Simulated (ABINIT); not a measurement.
# RbCl (Pm-3m): a self-consistent loop beyond G0W0, cycle by cycle, part 3 of 3

Aim: iterate the self-energy on RbCl (Pm-3m) and follow the gap from cycle to cycle.

ABINIT 10.8.3; LDA and many-body steps on it, plane waves. Known limits of the many-body steps: not at the basis limit; no spin-orbit coupling; coarse k mesh.

So far. Step 10 (evGW, cycle 1): Against G0W0 in ABINIT (2×2×2 mesh, 48 bands, screening to 106.1 eV, Godby-Needs plasmon pole), the gap moves by +1.070 eV. Step 13 (evGW, cycle 2): Against the cycle before, the gap moves by +0.086 eV.

## (15) Screening, 2×2×2 mesh, 48 bands, screening to 106.1 eV

This step: RPA screening on LDA from quasiparticle energies, plane waves, norm-conserving pseudopotentials.

File run.abi:

```
acell 3*1.0 Angstrom
rprim 
  3.935970510000 0.000000000000 0.000000000000
  0.000000000000 3.935970510000 0.000000000000
  0.000000000000 0.000000000000 3.935970510000
ntypat 2
znucl 37 17
natom 2
typat 1 2
xred 
  0.000000000000 0.000000000000 0.000000000000
  0.500000000000 0.500000000000 0.500000000000
pp_dirpath "pseudos"
pseudos "Rb.upf, Cl.upf"
ecut 24
ngkpt 2 2 2
nshiftk 1
shiftk 0 0 0
kptopt 1
chksymbreak 0
istwfk *1
occopt 1
irdwfk 1
optdriver 3
nband 48
ecuteps 3.9
inclvkb 2
awtr 1
symchi 1
irdqps 1
gwcalctyp 10
nqptdm 3
qptdm 
  0.5000000000 0.0000000000 0.0000000000
  0.5000000000 0.5000000000 0.0000000000
  0.5000000000 0.5000000000 0.5000000000
indata_prefix "in"
outdata_prefix "out"
tmpdata_prefix "tmp"
```

File mrgscr.stdin:

```
2
merged
q0_SCR
out_SCR
1
```

On the command line:

```bash
$ OMP_NUM_THREADS=1 mpirun -n 4 abinit run.abi > log; mrgscr < mrgscr.stdin
```

Numbers of over 12 decimals in the logs are rounded to 6 here.

The log of the run:

```text
.Version 10.8.3 of ABINIT. v10.8.2 released Aug 2026.

 Symmetries : space group Pm -3 m (#221); Bravais cP (primitive cubic)
[... echo of the input left out ...]
== DATASET  1 ==================================================================
-   mpi_nproc: 4, omp_nthreads: 1 (-1 if OMP is not activated)

--- !DatasetInfo
iteration_state: {dtset: 1, }
dimensions: {natom: 2, nkpt: 4, mband: 48, nsppol: 1, nspinor: 1, nspden: 1, mpw: 2360, }
cutoff_energies: {ecut:  24.0, pawecutdg:  -1.0, }
[...]
q-point number  1        q = ( 0.500000, 0.000000, 0.000000) [r.l.u.]
--------------------------------------------------------------------------------
[... chi0 elements left out ...]
  Average fulfillment of the sum rule on Im[epsilon] for q-point    2 :     84.48  [%]

--------------------------------------------------------------------------------
  q-point number  2        q = ( 0.500000, 0.500000, 0.000000) [r.l.u.]
--------------------------------------------------------------------------------
[... chi0 elements left out ...]
  Average fulfillment of the sum rule on Im[epsilon] for q-point    3 :     78.56  [%]

 [... 1 further q-points ...]
```

The job ended after 2.1 s (4 MPI ranks of Arm Neoverse V2, shared host; peak memory 0.09 GiB; 8.3 s of CPU time).

Numbers from this step:

| Property | Result |
| --- | --- |
| plasma frequency | 19.02 eV |
| plane waves in the screening matrix | 147 |

This screening reads the quasiparticle levels of the cycle before.

## (16) evGW, cycle 3

This step: evGW on LDA, plane waves, norm-conserving pseudopotentials.

run.abi: that of step 15 with these lines changed.

```diff
@@ -23,12 +23,10 @@
 irdwfk 1
-optdriver 3
+optdriver 4
 nband 48
-ecuteps 3.9
-inclvkb 2
-awtr 1
-symchi 1
-irdqps 1
 gwcalctyp 10
-nqptdm 3
-qptdm 
+ecutsigx 24
+symsigma 1
+nkptgw 4
+kptgw 
+  0.0000000000 0.0000000000 0.0000000000
   0.5000000000 0.0000000000 0.0000000000
@@ -36,2 +34,11 @@
   0.5000000000 0.5000000000 0.5000000000
+bdgw 
+  1 14
+  1 14
+  1 14
+  1 14
+ecuteps 3.9
+irdscr 1
+ppmodel 1
+irdqps 1
 indata_prefix "in"
```

On the command line:

```bash
$ OMP_NUM_THREADS=1 mpirun -n 4 abinit run.abi > log
```

The log of the run:

```text
.Version 10.8.3 of ABINIT. v10.8.2 released Aug 2026.

 Symmetries : space group Pm -3 m (#221); Bravais cP (primitive cubic)
[... echo of the input left out ...]
== DATASET  1 ==================================================================
-   mpi_nproc: 4, omp_nthreads: 1 (-1 if OMP is not activated)

--- !DatasetInfo
iteration_state: {dtset: 1, }
dimensions: {natom: 2, nkpt: 4, mband: 48, nsppol: 1, nspinor: 1, nspden: 1, mpw: 2360, }
cutoff_energies: {ecut:  24.0, pawecutdg:  -1.0, }
[...]
.  kptgw no:  2; Maximum DeltaE = (  -0.899  -9.617) for band index:  2
.  kptgw no:  3; Maximum DeltaE = (   1.061   1.339) for band index:  2
.  kptgw no:  4; Maximum DeltaE = (   3.242   3.539) for band index:  2

== END DATASET(S) ==============================================================
================================================================================

 -outvars: echo values of variables after computation  --------
           etotal      0.0000000000E+00
            nband          48
             nkpt           4
          spgroup         221
 [... the other variables as echoed above ...]

 Calculation completed.
```

It took 5.7 s on 4 MPI ranks; peak memory 0.47 GiB; 23 s of CPU time.

Numbers from this step:

```yaml
quasiparticle_gap_on_the_mesh: 8.418 eV
gap_of_the_density_functional_on_the_mesh: 4.523 eV
k_of_the_valence_top: 0.5, 0.5, 0
k_of_the_conduction_bottom: 0, 0, 0
least_direct_quasiparticle_gap_on_the_computed_points: 8.506 eV
```

Against the cycle before, the gap moves by +0.005 eV.

## (17) The runs together

Times are wall times on 4 MPI ranks of Arm Neoverse V2, shared host, good to a factor of about two. A run's time includes the screening step that it read.

```csv
run,mesh,bands,screening cutoff (eV),DFT gap (eV),gap on the mesh (eV),direct (eV),ε∞ used,time
G0W0,2×2×2,48,106.1,4.523,7.257,7.349,3.13,5.1 s
"evGW0, cycle 1",2×2×2,48,106.1,4.523,7.823,7.912,3.13,8.1 s
"evGW0, cycle 2",2×2×2,48,106.1,4.523,7.678,7.769,3.13,8.2 s
"evGW0, cycle 3",2×2×2,48,106.1,4.523,7.685,7.775,3.13,8.2 s
"evGW, cycle 1",2×2×2,48,106.1,4.523,8.327,8.414,2.55,10 s
"evGW, cycle 2",2×2×2,48,106.1,4.523,8.413,8.500,2.48,10 s
"evGW, cycle 3",2×2×2,48,106.1,4.523,8.418,8.506,2.47,10 s
```

## (18) Results

```yaml
g0w0: 7.257 eV
evgw0_cycle_1: 7.823 eV
evgw0_cycle_2: 7.678 eV
evgw0_cycle_3: 7.685 eV
evgw_cycle_1: 8.327 eV
evgw_cycle_2: 8.413 eV
evgw_cycle_3: 8.418 eV
known_limits: not at the basis limit; no spin-orbit coupling; coarse k mesh
```

In words: Only the bands that the input lists are updated; the others, empty or deep, keep the functional's energies or take a rigid shift. The evGW loop starts from the last levels of evGW0, so its cycles and time come on top of those. evGW0 ends at 7.68 eV, +0.43 eV from G0W0, after 3 cycles that took 17 s beside the first screening; the last moved the gap by 0.007 eV. evGW ends at 8.42 eV, +1.16 eV from G0W0, after 3 cycles that took 30 s beside the first screening; the last moved the gap by 0.005 eV. The first cycle of evGW0 takes the full correction, without the factor Z, so it overshoots the one-shot value. Bands and cutoff are finite, so the gap is not at the basis limit. The miss can reach some tenths of an eV and take either sign; the mesh is an error of its own. The 2×2×2 mesh is coarse for this cell, which bears on the long-range parts of exchange and screening. In the updated screening the q = 0 part is built from Kohn-Sham bands under a rigid shift, the other q from the quasiparticle levels. The many-body steps are scalar-relativistic: spin-orbit coupling is not in them.

[Paths, hosts, dates, memory and timing lines, banners, echoed tables and standing remarks are left out of the program output.]

[Logs are printed without paths, hosts, clocks, repeated set-up lines and the standing remarks that a program may print on its own settings, such as how far it seeks lower states.]

[Runs of the session that timed out or met a known fault of the program may be left out.]

[Hosts, paths, dates, database ids (printed as entryN), source tags and the programs' standing remarks are cut or masked in the printed files.]

[G0W0 gaps are taken among the corrected bands and points alone; a level outside them can change the order at an edge.]

[Where the unnamed code stands beside ABINIT at settings called matched, ABINIT's density can come from a denser mesh and the files from another edition; pairs whose starting gaps differed by over 0.03 eV were left out, so agreement reads better than it is.]
